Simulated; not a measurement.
In doubt: masses and optical values from hybrid runs of this build are listed as unsure, which bears on the screening that GW takes from such a start.

Rows from a G0W0 calculation on LiPS3 (C2/m) (G0W0 on Hartree-Fock, plane waves, PAW; PAW set soft_1; 2×2×2 mesh, 469 empty bands, screening to 100 eV, PAW set soft_1 files), in eV. Spin-orbit coupling is left out.

```csv
row,k,band,start,Σx,Σc at the solution,Vxc
A,Γ,c1,10.599,-8.479,-2.870,-8.542
B,Γ,c2,11.001,-7.813,-2.860,-7.884
C,"(0.000, 0.000, -0.500)",c2,10.923,-5.984,-2.758,-6.041
D,"(0.000, 0.000, -0.500)",v1,-0.051,-18.174,1.379,-18.097
E,Γ,v1,0.607,-18.587,1.423,-18.502
F,"(0.000, 0.000, -0.500)",c1,10.198,-8.213,-2.845,-8.281
```

Work out each quasiparticle level and how far it moved.

The quasiparticle equation reads E = start + Σx + Σc(E) − Vxc.

```csv
row,E (eV),shift (eV)
A,7.791,−2.808
B,8.212,−2.789
C,8.223,−2.701
D,1.250,+1.301
E,1.945,+1.338
F,7.422,−2.776
```

The gap over the computed points goes from 9.59 eV to 5.48 eV.

Limits: not at the basis limit; coarse k mesh.

Measured cost: 77 s on 1 × NVIDIA H100 80GB HBM3 (shared by up to 6 runs) with 2 threads of AMD EPYC 7R13 (Zen 3), shared host (G0W0, Hartree-Fock, LiPS3, 10 atoms, k-mesh 2×2×2, cutoff 420 eV, 469 empty bands, screening cutoff 100 eV, contour deformation).

[Paths, hosts, dates, memory and timing lines, banners, echoed tables and standing remarks are left out of the program output.]

[Logs are printed without paths, hosts, clocks, repeated set-up lines and the standing remarks that a program may print on its own settings, such as how far it seeks lower states.]

[Runs of the session that timed out or met a known fault of the program may be left out.]

[Cells called generated may have been cut or substituted from an entry of the Crystallography Open Database or the Materials Project.]

[Hosts, paths, dates, database ids (printed as entryN), source tags and the programs' standing remarks are cut or masked in the printed files.]
